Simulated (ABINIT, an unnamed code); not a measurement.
# AlP: heat capacity C_V against temperature, fitted and tested on a withheld row

The database entry behind the starting cell differs from later determinations by our own check (0.1 to 0.3 % short, probably kX units), so it need not match the best structure at ambient conditions.

System: AlP, 1 Al and 1 P in the cell, space group F-43m. Cell as run: a = 3.837, b = 3.837, c = 3.837 Å, angles 60.0, 60.0, 60.0°, 2 atoms.

Method: DFT LDA, scalar-relativistic, plane waves, PseudoDojo norm-conserving pseudopotentials (ABINIT 10.8.3). Settings shared by all rows: cutoff 18 Ha, 8×8×8 k-mesh, nonlocal form spherical harmonics, fixed occupations, 4×4×4 q-mesh, DOS mesh 14×14×14. Electron-phonon coupling alone, on the mass shell and without the expansion of the lattice, changes the 1.42 eV Kohn-Sham gap of AlP (F-43m) by -71 meV at 0 K and by -129 meV at 300 K, in the last sum; the other sums gave -63, -63 and -66 meV at 0 K. These are harmonic frequencies at zero temperature: anharmonic shifts and linewidths and thermal expansion are left out. The cutoff lies under the value recommended for these files.

Harmonic thermodynamic functions per atom, summed over the density of states scaled to three modes an atom; melting is ignored.

Computed values, one withheld:

```tsv
temperature (K)	heat capacity C_V (J/mol-atom/K)
0	0.00
50	2.94
100	8.40
200	16.71
300	20.53
400	?
500	23.17
600	23.69
700	24.01
800	24.22
900	24.37
1000	24.48
```

Q: Fit the rows given and predict the heat capacity C_V at temperature = 400 K.

**Law.** At high temperature the harmonic heat capacity approaches 3R as C_V = 3R (1 − Θ²/20T² + b/T⁴), a parabola in 1/T², with Θ the second-moment Debye temperature. Only rows above 0.85 × 3R are used. In symbols, C_V = c0 + c1 w + c2 w², w = 10⁴/T², with heat capacity C_V in J/mol-atom/K.

**Fit.** Least squares on 6 rows gives c0 = 24.9413, c1 = -47.064 and c2 = 69.9407.

```tsv
temperature (K)	w	computed	fit	computed − fit
500	0.04	23.17	23.171	-0.001
600	0.027778	23.69	23.688	0.002
700	0.020408	24.01	24.010	0.000
800	0.015625	24.22	24.223	-0.003
900	0.012346	24.37	24.371	-0.001
1000	0.01	24.48	24.478	0.002
```

The intercept, 24.94, stands against 3R = 24.94 J/(mol K). From the linear term, Θ = √(−20 × 10⁴ c1 / c0) = 614 K.

**Prediction.** At temperature = 400 K, w = 0.0625, so the law predicts 22.273 J/mol-atom/K. The computed value is 22.27 J/mol-atom/K, within one unit of its last digit of the prediction. The row lies beyond the fitted rows, so this is an extrapolation. The miss is of the size of the rounding of the printed values.

Measured cost of this study's runs, whether or not they are used above (ABINIT, LDA, AlP, 2 atoms, k-mesh 8×8×8, cutoff 18 Ha), on shared hosts:

| run | q-mesh | hardware | wall time |
| --- | --- | --- | --- |
| single point | – | 2 MPI ranks of Arm Neoverse N1 | 6.9 s |
| phonons by linear response | 4×4×4 | 2 MPI ranks of Arm Neoverse N1 | 31 min |
| phonon density of states | 4×4×4 | 1 thread of Arm Neoverse N1 | 3.1 s |

Each time is that of one step. Some steps read the files of earlier runs, which need not all be listed here.

[Host names and launcher messages were left out of these logs when they were recorded.]

[Logs are printed without paths, hosts, clocks, repeated set-up lines and the standing remarks that a program may print on its own settings, such as how far it seeks lower states.]

[Hosts, paths, dates, database ids (printed as entryN), source tags and the programs' standing remarks are cut or masked in the printed files.]
